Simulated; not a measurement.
## SiC (P6_3mc): Br_C, q = +2

Wanted: the geometry of Br_C at charge +2 in SiC (P6_3mc), and the states that it brings. We take a cell of 108 host atoms with 1 C taken out and 1 Br put in.

Program: an electronic-structure code. Level of theory: plane-wave PAW DFT, r2SCAN; relaxation and single points of a defect supercell at fixed charge in a uniform background. Results are calculated unless marked as measured.

**1. Set-up**

The cell holds 108 atoms: 54 Si, 53 C and 1 Br. Cell: a = 9.236 Å, b = 9.236 Å, c = 15.108 Å, α = 90.0°, β = 90.0°, γ = 120.0°. It derives from SiC (space group P6_3mc). Nearest the centre at fractional (0.556, 0.444, 0.542): Br59 at 0.00 Å, Si89 at 1.89 Å, Si53 at 1.89 Å, Si101 at 1.89 Å, Si51 at 1.89 Å, C23 at 3.08 Å, C47 at 3.08 Å, C11 at 3.08 Å. The cell carries charge +2.

Known beforehand: the electronic dielectric constant, (7.09, 7.09, 7.35), and the static one, (10.43, 10.43, 10.95), computed on the host (DFPT, PBEsol, on the r2SCAN cell), and a cell off the functional's own equilibrium shifts the ionic part.

The cell's shortest repeat is 9.2 Å.

The run is spin-polarised, with the moment locked to 1 μB.

**2. Geometry, r2SCAN**

Random displacements of about 0.05 Å break the site symmetry at the start, so that the relaxation can reach a distorted minimum if there is one. Forces are taken at one point at (¼, ¼, ¼). The cell holds 2 electrons fewer than the neutral one, with a uniform background that keeps it neutral on the whole. The electron count is odd, so at least one spin is unpaired; this run locks the moment at 1 μB.

File qp2_M1.relax/input.yaml:

```yaml
crystal:
  lattice:
    - [9.23599493, 0.0, 0.0]
    - [-4.61799746, 7.99860624, 0.0]
    - [0.0, 0.0, 15.1078644]
  atoms:
    - { symbol: Si, position: [0.11111111, 0.22222222, 0.8329854] }
    - { symbol: Si, position: [0.22222222, 0.11111111, 0.3329854] }
    - { symbol: Si, position: [0.22222222, 0.11111111, 0.66650102] }
[... 1 atom line left out ...]
    - { symbol: Si, position: [0.0, 0.0, 0.49972248] }
[... 3 atom lines left out ...]
    - { symbol: C, position: [0.11111111, 0.22222222, 0.70799668] }
[... 1 atom line left out ...]
    - { symbol: C, position: [0.22222222, 0.11111111, 0.54152848] }
[... 2 atom lines left out ...]
    - { symbol: Si, position: [0.22222222, 0.44444444, 0.3329854] }
    - { symbol: Si, position: [0.22222222, 0.44444444, 0.66650102] }
[... 1 atom line left out ...]
    - { symbol: Si, position: [0.0, 0.33333333, 0.49972248] }
[... 5 atom lines left out ...]
    - { symbol: C, position: [0.22222222, 0.44444444, 0.54152848] }
[... 5 atom lines left out ...]
    - { symbol: Si, position: [0.0, 0.66666667, 0.49972248] }
[... 2 atom lines left out ...]
    - { symbol: C, position: [0.0, 0.66666667, 0.37436694] }
[... 4 atom lines left out ...]
    - { symbol: Si, position: [0.44444444, 0.22222222, 0.8329854] }
    - { symbol: Si, position: [0.55555556, 0.11111111, 0.3329854] }
    - { symbol: Si, position: [0.55555556, 0.11111111, 0.66650102] }
[... 1 atom line left out ...]
    - { symbol: Si, position: [0.33333333, 0.0, 0.49972248] }
[... 2 atom lines left out ...]
    - { symbol: C, position: [0.33333333, 0.0, 0.37436694] }
    - { symbol: C, position: [0.44444444, 0.22222222, 0.70799668] }
[... 1 atom line left out ...]
    - { symbol: C, position: [0.55555556, 0.11111111, 0.54152848] }
[... 1 atom line left out ...]
    - { symbol: Si, position: [0.44444444, 0.55555556, 0.8329854] }
    - { symbol: Si, position: [0.55555556, 0.44444444, 0.3329854] }
    - { symbol: Si, position: [0.55555556, 0.44444444, 0.66650102] }
[... 1 atom line left out ...]
    - { symbol: Si, position: [0.33333333, 0.33333333, 0.49972248] }
[... 2 atom lines left out ...]
    - { symbol: C, position: [0.33333333, 0.33333333, 0.37436694] }
    - { symbol: C, position: [0.44444444, 0.55555556, 0.70799668] }
[... 1 atom line left out ...]
    - { symbol: Br, position: [0.55555556, 0.44444444, 0.54152848] }
[... 2 atom lines left out ...]
    - { symbol: Si, position: [0.55555556, 0.77777778, 0.3329854] }
    - { symbol: Si, position: [0.55555556, 0.77777778, 0.66650102] }
[... 1 atom line left out ...]
    - { symbol: Si, position: [0.33333333, 0.66666667, 0.49972248] }
[... 2 atom lines left out ...]
    - { symbol: C, position: [0.33333333, 0.66666667, 0.37436694] }
[... 2 atom lines left out ...]
    - { symbol: C, position: [0.55555556, 0.77777778, 0.54152848] }
[... 5 atom lines left out ...]
    - { symbol: Si, position: [0.66666667, 0.0, 0.49972248] }
[... 3 atom lines left out ...]
    - { symbol: C, position: [0.77777778, 0.22222222, 0.70799668] }
[... 3 atom lines left out ...]
    - { symbol: Si, position: [0.77777778, 0.55555556, 0.8329854] }
    - { symbol: Si, position: [0.88888889, 0.44444444, 0.3329854] }
    - { symbol: Si, position: [0.88888889, 0.44444444, 0.66650102] }
[... 1 atom line left out ...]
    - { symbol: Si, position: [0.66666667, 0.33333333, 0.49972248] }
[... 2 atom lines left out ...]
    - { symbol: C, position: [0.66666667, 0.33333333, 0.37436694] }
    - { symbol: C, position: [0.77777778, 0.55555556, 0.70799668] }
[... 1 atom line left out ...]
    - { symbol: C, position: [0.88888889, 0.44444444, 0.54152848] }
[... 2 atom lines left out ...]
    - { symbol: Si, position: [0.88888889, 0.77777778, 0.3329854] }
    - { symbol: Si, position: [0.88888889, 0.77777778, 0.66650102] }
[... 1 atom line left out ...]
    - { symbol: Si, position: [0.66666667, 0.66666667, 0.49972248] }
[... 2 atom lines left out ...]
    - { symbol: C, position: [0.66666667, 0.66666667, 0.37436694] }
    - { symbol: C, position: [0.77777778, 0.88888889, 0.70799668] }
[... 1 atom line left out ...]
    - { symbol: C, position: [0.88888889, 0.77777778, 0.54152848] }
    - { symbol: C, position: [0.77777778, 0.88888889, 0.04152848] }
  host:
    repeats: [3, 3, 1]
    atoms:
      - { symbol: Si, position: [0.33333333, 0.66666667, 0.8329854] }
      - { symbol: Si, position: [0.66666667, 0.33333333, 0.3329854] }
      # ... 10 more atoms of the perfect host
total_charge: 2
basis:
  ecutwfc: 500
  xc_grid: 2
hamiltonian:
  xc: r2scan
  pseudopotentials: { kind: paw, paw: { folder: soft_1 } }
kpoints:
  mp_grid: { grid: [1, 1, 1], shift: [0.25, 0.25, 0.25] }
magnetization:
  spin_polarized: true
  initial_magnetization: 1
  spin_locking: { lock_magnetization: hard }
scf:
  occupations: { method: fixed }
  max_iter: 60
output:
  forces: true
  charged_corrections:
    epsilon: [7.09, 7.09, 7.35]
    static_epsilon: [10.43, 10.43, 10.95]
    defect_position: [0.555556, 0.444444, 0.541528]
relax:
  f_tol: 0.02
  max_steps: 80
  random_displacement: { amplitude: 0.05, seed: 747 }
checkpoint:
  write: "../qp2_M1.relax.run"
  compress: false
  write_wavefunctions: true
  write_every: 100000
```

Started as:

```sh
dft run input.yaml --threads 8 --pin off --max-ram 15073MiB --backend cpu --events-out ev --progress --plain --runs-dir out
```

Numbers of over 12 decimals in the logs are rounded to 6 here.

Log:

```text
[... repeated set-up lines and file paths are left out, and long positions are rounded to six places ...]
Warning: This run holds its total moment fixed (magnetization.spin_locking.lock_magnetization: hard) and mixes its density by anderson or broyden (scf.mixing.algorithm, typed or taken by auto). [...]
Engine: dft, aarch64-unknown-linux-gnu
Pseudopotentials: kind: paw
Pseudopotential: Si, paw, valence charge 4, recommended cutoff 500 eV (meta_gga), soft_1/Si.paw
Pseudopotential: C, paw, valence charge 4, recommended cutoff 500 eV (meta_gga), soft_1/C.paw
Pseudopotential: Br, paw, valence charge 7, recommended cutoff 500 eV (meta_gga), soft_1/Br.paw
Functional definition: r2SCAN
  parameter k0 = 0.174
  parameter k1 = 0.065
  parameter a1 = 4.9479
  exchange = r2scan_x(k0 = k0, k1 = k1, a1 = a1)
  correlation = r2scan_c
Crystal: 108 atoms, lattice volume = 1116.095 Å³
Basis set: ecut = 500 eV, 28399 PW (Γ), exchange–correlation on 144×144×240 points (8 copies of the dense FFT grid, shifted against one another)
Bands: 325, of which v1, the nominal top of the filled ones, is band 217 counted from 1 (216 counted from 0)
Symmetry: 1 space group operations
k-points: 1
Non-local potential: Si, projectors of the file, l = 0: 2, l = 1: 2, l = 2: 1
Non-local potential: C, projectors of the file, l = 0: 2, l = 1: 2, l = 2: 1
Non-local potential: Br, projectors of the file, l = 0: 2, l = 1: 2, l = 2: 2
PAW form: soft (Blöchl's): semilocal exchange-correlation on the pseudo side does not see the compensation charge
PAW frozen core: Si, regenerated for the run's functional (the file was generated under x = pbe(κ = 0.804, μ = 0.219515), c = pbe(β = 0.066725))
PAW frozen core: C, regenerated for the run's functional (the file was generated under x = pbe(κ = 0.804, μ = 0.219515), c = pbe(β = 0.066725))
PAW frozen core: Br, regenerated for the run's functional (the file was generated under x = pbe(κ = 0.804, μ = 0.219515), c = pbe(β = 0.066725))
PAW one-centre angular grid: Si, 302 points (default); XC on 160 Gauss nodes
PAW one-centre angular grid: C, 302 points (default); XC on 219 of its mesh's 2255 points in the sphere
PAW one-centre angular grid: Br, 302 points (default); XC on 160 Gauss nodes
Initial density: superposition of atomic densities (chi_scale 0.1, normalization cell, long waves kept (reshape's long-wave potential 0.42 eV rms))
Starting moments: Σ|m| = 1 μB on 108 of 108 sites
Initial wavefunctions: pseudopotential atomic-orbital guess
Functional: x = r2scan, c = r2scan; τ floored in thin density (d = 2e-4 eV/Å³)
SCF iter   1: F=—  HF=-50765.122611 eV  |F-HF|=—  |Δ(HF+E_count)|=         —  Δρ=7.42e-2 (↑7.37e-2 ↓7.42e-2)  dr2=3.54e2  dr2_τ=7.59e0  dr2_m=5.48e-3  M=1.000 μB ∫|m|=1.001 μB  β_m=1.20  ethr=3.10e-3  ⟨swp⟩=5.0  Hψ=2220  notcnv=0  defer=208
preconditioner: auto → Resta (q_TF=auto, 2.330 Å⁻¹)  ε∞=3.8  [insulator: Δε(μ)=0.045 eV  Ē_g=13.804 eV  n_scr=244 (ndim 8)  ℏωp=23.1 eV  f_vac=0.000  ε∞_Penn≈3.8]
spin=Collinear: Resta preconditioning applied to the charge; magnetization (m = ρ↑ − ρ↓) channel mixes plain (no charge-response kernel on spin).
SCF iter   2: F=—  HF=-50696.705057 eV  |F-HF|=—  |Δ(HF+E_count)|=    6.84e1  Δρ=4.29e-2 (↑4.28e-2 ↓4.29e-2)  dr2=1.13e2  dr2_τ=4.23e-1  dr2_m=1.82e-2  M=1.000 μB ∫|m|=1.147 μB  β_m=1.20  ethr=3.10e-3  ⟨swp⟩=4.0  Hψ=1124  notcnv=0  defer=211  κ⁻¹=1.0e0(r=1)
SCF iter   3: F=—  HF=-50675.282327 eV  |F-HF|=—  |Δ(HF+E_count)|=    2.14e1  Δρ=1.62e-2 (↑1.62e-2 ↓1.61e-2)  dr2=8.12e0  dr2_τ=4.16e-2  dr2_m=1.86e-2  M=1.000 μB ∫|m|=1.448 μB  β_m=1.20  ethr=3.10e-3  ⟨swp⟩=5.0  Hψ=1479  notcnv=0  defer=214  κ⁻¹=5.9e-2(r=2)
SCF iter   4: F=—  HF=-50676.199254 eV  |F-HF|=—  |Δ(HF+E_count)|=   9.17e-1  Δρ=1.11e-2 (↑1.11e-2 ↓1.11e-2)  dr2=3.48e0  dr2_τ=1.70e-2  dr2_m=1.95e-3  M=1.000 μB ∫|m|=1.202 μB  β_m=1.20  ethr=1.88e-3  ⟨swp⟩=3.5  Hψ=996  notcnv=0  defer=213  κ⁻¹=3.5e-3(r=3)
SCF iter   5: F=—  HF=-50676.700868 eV  |F-HF|=—  |Δ(HF+E_count)|=   5.02e-1  Δρ=1.99e-3 (↑1.99e-3 ↓1.99e-3)  dr2=2.83e-1  dr2_τ=2.10e-3  dr2_m=8.93e-3  M=1.000 μB ∫|m|=1.210 μB  β_m=1.20  ethr=8.05e-4  ⟨swp⟩=4.0  Hψ=905  notcnv=0  defer=213  κ⁻¹=5.4e-4(r=4)
SCF iter   6: F=—  HF=-50676.712135 eV  |F-HF|=—  |Δ(HF+E_count)|=   1.13e-2  Δρ=1.09e-3 (↑1.08e-3 ↓1.09e-3)  dr2=6.46e-2  dr2_τ=3.05e-4  dr2_m=1.41e-4  M=1.000 μB ∫|m|=1.170 μB  β_m=1.20  ethr=6.53e-5  ⟨swp⟩=4.0  Hψ=850  notcnv=0  defer=213  κ⁻¹=1.5e-4(r=5)
SCF iter   7: F=—  HF=-50676.716055 eV  |F-HF|=—  |Δ(HF+E_count)|=   3.92e-3  Δρ=4.93e-4 (↑4.93e-4 ↓4.82e-4)  dr2=7.31e-3  dr2_τ=7.48e-5  dr2_m=1.25e-4  M=1.000 μB ∫|m|=1.176 μB  β_m=1.20  ethr=1.49e-5  ⟨swp⟩=4.0  Hψ=888  notcnv=0  defer=213  κ⁻¹=3.5e-5(r=6)
SCF iter   8: F=—  HF=-50676.717236 eV  |F-HF|=—  |Δ(HF+E_count)|=   1.18e-3  Δρ=3.29e-4 (↑3.29e-4 ↓3.26e-4)  dr2=2.65e-3  dr2_τ=2.14e-5  dr2_m=1.37e-5  M=1.000 μB ∫|m|=1.167 μB  β_m=1.20  ethr=1.69e-6  ⟨swp⟩=2.5  Hψ=1096  notcnv=0  defer=213  κ⁻¹=3.6e-6(r=7)
SCF iter   9: F=—  HF=-50676.718290 eV  |F-HF|=—  |Δ(HF+E_count)|=   1.05e-3  Δρ=9.08e-5 (↑8.99e-5 ↓9.08e-5)  dr2=3.50e-4  dr2_τ=1.92e-6  dr2_m=5.09e-6  M=1.000 μB ∫|m|=1.166 μB  β_m=1.20  ethr=6.12e-7  ⟨swp⟩=2.5  Hψ=881  notcnv=0  defer=213  κ⁻¹=6.0e-7(r=8)
SCF iter  10: F=—  HF=-50676.718394 eV  |F-HF|=—  |Δ(HF+E_count)|=   1.04e-4  Δρ=3.23e-5 (↑2.98e-5 ↓3.23e-5)  dr2=3.62e-5  dr2_τ=1.87e-7  dr2_m=7.76e-7  M=1.000 μB ∫|m|=1.165 μB  β_m=1.20  ethr=8.09e-8  ⟨swp⟩=2.5  Hψ=853  notcnv=0  defer=213  κ⁻¹=3.4e-7(r=8)
SCF iter  11: F=—  HF=-50676.718399 eV  |F-HF|=—  |Δ(HF+E_count)|=   5.31e-6  Δρ=1.59e-5 (↑1.46e-5 ↓1.59e-5)  dr2=8.01e-6  dr2_τ=4.55e-8  dr2_m=1.66e-7  M=1.000 μB ∫|m|=1.166 μB  β_m=1.20  ethr=2.31e-9  ⟨swp⟩=5.0  Hψ=1959  notcnv=0  κ⁻¹=1.5e-6(r=8)
SCF iter  12: F=—  HF=-50676.718400 eV  |F-HF|=—  |Δ(HF+E_count)|=   6.42e-7  Δρ=8.34e-6 (↑8.34e-6 ↓7.38e-6)  dr2=2.12e-6  dr2_τ=1.31e-8  dr2_m=6.55e-8  M=1.000 μB ∫|m|=1.166 μB  β_m=1.20  ethr=1.85e-9  ⟨swp⟩=4.0  Hψ=1742  notcnv=0  κ⁻¹=2.9e-7(r=8)
SCF iter  13: F=-50676.718400 eV  HF=-50676.718400 eV  |F-HF|=7.81e-8  |Δ(HF+E_count)|=   3.84e-7  Δρ=6.10e-6 (↑6.10e-6 ↓4.94e-6)  dr2=1.23e-6  dr2_τ=4.26e-9  dr2_m=1.57e-8  M=1.000 μB ∫|m|=1.166 μB  ethr=4.89e-10  ⟨swp⟩=3.5  Hψ=1505  notcnv=0
SCF 1 converged in 13 iterations: F = -50676.718400 eV  dr2 = 1.23e-6
  greatest PAW one-centre occupation: 0.955 electrons in one spin orbital (limit 2), on the Br atom at site 58 (counted from 0), in its partial waves of l = 0
[...]
SCF iter   3: F=—  HF=-50692.711499 eV  |F-HF|=—  |Δ(HF+E_count)|=   2.19e-6  Δρ=2.32e-5 (↑2.32e-5 ↓1.79e-5)  dr2=3.04e-5  dr2_τ=2.73e-8  dr2_m=1.68e-7  M=1.000 μB ∫|m|=1.213 μB  β_m=1.20  ethr=9.80e-9  ⟨swp⟩=2.0  Hψ=650  notcnv=0  defer=210  κ⁻¹=1.3e-1(r=2)
SCF iter   4: F=—  HF=-50692.711499 eV  |F-HF|=—  |Δ(HF+E_count)|=   5.97e-7  Δρ=7.88e-6 (↑5.50e-6 ↓7.88e-6)  dr2=2.79e-6  dr2_τ=9.66e-9  dr2_m=1.45e-7  M=1.000 μB ∫|m|=1.213 μB  β_m=1.20  ethr=7.01e-9  ⟨swp⟩=2.0  Hψ=877  notcnv=0  defer=211  κ⁻¹=4.7e-3(r=3)
SCF iter   5: F=—  HF=-50692.711499 eV  |F-HF|=—  |Δ(HF+E_count)|=   8.09e-7  Δρ=4.89e-6 (↑4.36e-6 ↓4.89e-6)  dr2=1.06e-6  dr2_τ=2.16e-9  dr2_m=4.72e-9  M=1.000 μB ∫|m|=1.213 μB  β_m=1.20  ethr=6.45e-10  ⟨swp⟩=2.5  Hψ=877  notcnv=0  defer=211  κ⁻¹=3.4e-3(r=4)
SCF iter   6: F=—  HF=-50692.711500 eV  |F-HF|=—  |Δ(HF+E_count)|=   3.41e-7  Δρ=1.60e-6 (↑1.60e-6 ↓1.45e-6)  dr2=9.25e-8  dr2_τ=3.25e-10  dr2_m=1.70e-9  M=1.000 μB ∫|m|=1.213 μB  β_m=1.20  ethr=2.31e-11  ⟨swp⟩=3.0  Hψ=2190  notcnv=0  κ⁻¹=6.9e-4(r=5)
SCF iter   7: F=—  HF=-50692.711500 eV  |F-HF|=—  |Δ(HF+E_count)|=   6.05e-8  Δρ=9.89e-7 (↑9.89e-7 ↓8.83e-7)  dr2=3.81e-8  dr2_τ=8.99e-11  dr2_m=6.11e-10  M=1.000 μB ∫|m|=1.213 μB  β_m=1.20  ethr=2.14e-11  ⟨swp⟩=3.5  Hψ=1469  notcnv=0  κ⁻¹=3.8e-4(r=6)
SCF iter   8: F=-50692.711500 eV  HF=-50692.711500 eV  |F-HF|=7.28e-11  |Δ(HF+E_count)|=   2.46e-8  Δρ=4.11e-7 (↑4.11e-7 ↓3.55e-7)  dr2=8.18e-9  dr2_τ=1.98e-11  dr2_m=1.46e-10  M=1.000 μB ∫|m|=1.213 μB  ethr=8.81e-12  ⟨swp⟩=3.5  Hψ=1470  notcnv=0
SCF 9 converged in 8 iterations: F = -50692.711500 eV  dr2 = 8.18e-9
relax step   9: F+E_penalty+E_count = -50692.71149983 eV  Δ(F+E_penalty+E_count) = -9.700e-5 eV  max|allowed force component| = 1.806e-2 eV/Å  Δτ_max = 0.0029 Å  (8 SCF iters, accepted)
NSCF: frozen V_eff on 1 k-points
the band table was solved once a step of the walk had ended and its energy, with any forces and stress, was formed, with the checks that follow a solve (3509 applications of the Hamiltonian). They found nothing against the state; [...]
iter 1 solved again at ethr=1.88e-12 eV; its pass at ethr=3.10e-3 eV (dr2=8.14e-9 eV) is discarded
SCF iter   1: F=—  HF=-50692.711500 eV  |F-HF|=—  |Δ(HF+E_count)|=         —  Δρ=4.11e-7 (↑4.11e-7 ↓3.55e-7)  dr2=8.17e-9  dr2_τ=1.99e-11  dr2_m=1.47e-10  M=1.000 μB ∫|m|=1.213 μB  β_m=1.20  ethr=1.88e-12  ⟨swp⟩=2.0  Hψ=2238  notcnv=0
SCF iter   2: F=-50692.711500 eV  HF=-50692.711500 eV  |F-HF|=1.46e-11  |Δ(HF+E_count)|=   1.60e-9  Δρ=3.12e-7 (↑3.12e-7 ↓2.76e-7)  dr2=5.40e-9  dr2_τ=7.62e-12  dr2_m=1.77e-11  M=1.000 μB ∫|m|=1.213 μB  ethr=1.88e-12  ⟨swp⟩=2.5  Hψ=1027  notcnv=0
SCF 10 converged in 2 iterations: F = -50692.711500 eV  dr2 = 5.40e-9
NSCF: frozen V_eff on 1 k-points
the band table was solved once a step of the walk had ended and its energy, with any forces and stress, was formed, with the checks that follow a solve (2107 applications of the Hamiltonian). They found nothing against the state; [...]
SCF converged after 2 iterations
Stability not checked: this state was not tested for a lower state beside it, because the mixer in use, unlike msr1, does not test its closes by its own steps (another_mixer; see scf.mixing.algorithm and scf.lower_state_search)
Magnetization: 1.0000 μB (217.0000 up, 216.0000 down)
Absolute magnetization: 1.2178 μB (∫|ρ↑−ρ↓|, with the PAW one-centre terms)
Spin contamination: 0.0061 ħ² per cell (⟨S²⟩ above its minimum at these occupations)
Per-site moments (μB) at R_I (Å): [(0.000721179, 0.773796), (0.00269279, 0.766089), (0.00351435, 0.771454), [... 105 left out ...]
Free energy (F): -50692.711500 eV
Harris-Foulkes:  -50692.711500 eV  (|F-HF|=1.46e-11)
Internal energy: -50692.711500 eV  (E = F + TS)
E sigma→0 (E₀):  -50692.711500 eV
Fermi energy:    11.314435 (↑ 11.314435, ↓ 9.303870) eV
--- Per-component energies (eV) ---
  E_band       = 1400.574204
  E_kinetic    = 7246.864544
  E_local      = -5121.993475  (includes V_loc(G=0)·N_el)
  E_nonlocal   = 2407.490922
  E_hartree    = 1736.530250
  E_xc         = -5603.359104
  E_vxc        = -6401.244221  (∫ρ·V_xc dr)
  E_paw        = -35708.985003  (= ΣΔE_a)
  E_vpaw       = -501.077270  (= ΣTr[D̂ρ^β])
  E_aug_tail   = 0.000796  (compensation charges beyond the density's cutoff)
  E_vtau       = 297.472417  (kinetic-family band-sum trace: ∫τ·v_τ [+ j·A + Jᵃ·Aᵃ] dr)
  E_ewald      = -15643.661833
  E_core_change = -5.598597  (= ΣΔE_core)
  E_smearing   = -0.000000  (= −TS)
  E_closure    = 0.000000  (closes the sum)
  E_deformation_potential = 36.438926  (in the stress; not in F)
  Σ components = -50692.711500   (vs F -50692.711500, Δ=0.00e0)
--- Forces (eV/Å), atoms counted from 1 ---
  atom   1  Si    -0.00026245    -0.00003709    -0.00026681
  atom   2  Si    -0.00018960    -0.00034875    -0.00060463
  [... 8 atoms left out ...]
  atom  11  C      0.00266742    -0.00335905     0.00239272
  [... 11 atoms left out ...]
  atom  23  C      0.00035846     0.00276334     0.00317742
  [... 23 atoms left out ...]
  atom  47  C     -0.00239846     0.00043154    -0.00020337
  [... 3 atoms left out ...]
  atom  51  Si     0.00152508     0.00116359    -0.01837563
  [... 1 atom left out ...]
  atom  53  Si    -0.00673350    -0.00216204    -0.00304286
  [... 5 atoms left out ...]
  atom  59  Br    -0.00616861     0.00435043     0.01136967
  [... 11 atoms left out ...]
  atom  71  C     -0.00011237    -0.00081034     0.00023473
  [... 17 atoms left out ...]
  atom  89  Si     0.01195508    -0.00570104    -0.00313642
  [... 11 atoms left out ...]
  atom 101  Si     0.00012912     0.00015390     0.00093476
  [... 5 atoms left out ...]
  atom 107  C      0.00072956    -0.00145270     0.00034341
  [... 1 atom left out ...]
  max |Σ_I F_I| component: 3.16e-2 eV/Å
--- Charged-cell corrections in eV (Makov–Payne, q = +2.000 e, ε = [10.430, 10.430, 10.950]) ---
  F (periodic)     = -50692.711500  (uncorrected; the corrections below are reported, never added to it)
  E_corr1          = +0.666091  (monopole, q²α_M/2ε̄L, of the cell on which ε is isotropic)
  F Makov-Payne    = -50692.045409  (F + E_corr1; no measured alignment; for a localised charge, not one spread in a band: unchecked)
  no potential alignment in this run, which stands beside a crystal: run the host's input off dft write-host-input, and read the two finished runs by dft place-levels (neither reads a slab, a wire or a sheet, whose cell leaves a vacuum)
--- Band table (eV) ---
  k-point 0 ↑: bands = ["-9.6067", "-6.3823", "-6.0426", "-5.9582", [... 317 left out ...] "18.2399", "18.2691", "18.3189", "18.3383"]
  k-point 0 ↓: bands = ["-9.5837", "-6.3449", "-6.0224", "-5.9355", [... 317 left out ...] "18.2576", "18.2846", "18.3363", "18.3547"]
--- Relaxed structure (9 steps of the walk, 9 accepted, 0 SCFs on fresh bases) ---
  F+E_penalty+E_count = -50692.71149983 eV   max|allowed force component| = 1.806e-2 eV/Å
  atoms:
    - { symbol: Si, position: [0.111252, 0.221257, 0.834133] }
    - { symbol: Si, position: [0.220045, 0.108733, 0.329389] }
    [... 8 atoms left out ...]
    - { symbol: C, position: [0.220038, 0.106366, 0.543028] }
    [... 11 atoms left out ...]
    - { symbol: C, position: [0.220183, 0.446130, 0.542548] }
    [... 23 atoms left out ...]
    - { symbol: C, position: [0.553713, 0.108647, 0.542004] }
    [... 3 atoms left out ...]
    - { symbol: Si, position: [0.556122, 0.443960, 0.700086] }
    [... 1 atom left out ...]
    - { symbol: Si, position: [0.277011, 0.304813, 0.488780] }
    [... 5 atoms left out ...]
    - { symbol: Br, position: [0.552974, 0.446424, 0.543262] }
    [... 11 atoms left out ...]
    - { symbol: C, position: [0.554005, 0.779820, 0.542473] }
    [... 17 atoms left out ...]
    - { symbol: Si, position: [0.689136, 0.310749, 0.490179] }
    [... 11 atoms left out ...]
    - { symbol: Si, position: [0.694763, 0.722009, 0.488977] }
    [... 5 atoms left out ...]
    - { symbol: C, position: [0.893593, 0.779980, 0.543028] }
    [... 1 atom left out ...]
```

It took 7.2 min on 8 threads of Arm Neoverse V1, shared host; peak memory 5.4 GiB; 55 min of CPU time.

[end of part 1 of 2]

[Logs are printed without paths, hosts, clocks, repeated set-up lines and the standing remarks that a program may print on its own settings, such as how far it seeks lower states.]

[Hosts, paths, dates, database ids (printed as entryN), source tags and the programs' standing remarks are cut or masked in the printed files.]

[A defect's name tells the site on which it was built; relaxed atoms can leave that site.]

[For some hosts the program warned that the k-mesh of the response run may be too coarse for force constants and the static dielectric constant; such warnings are not shown here.]
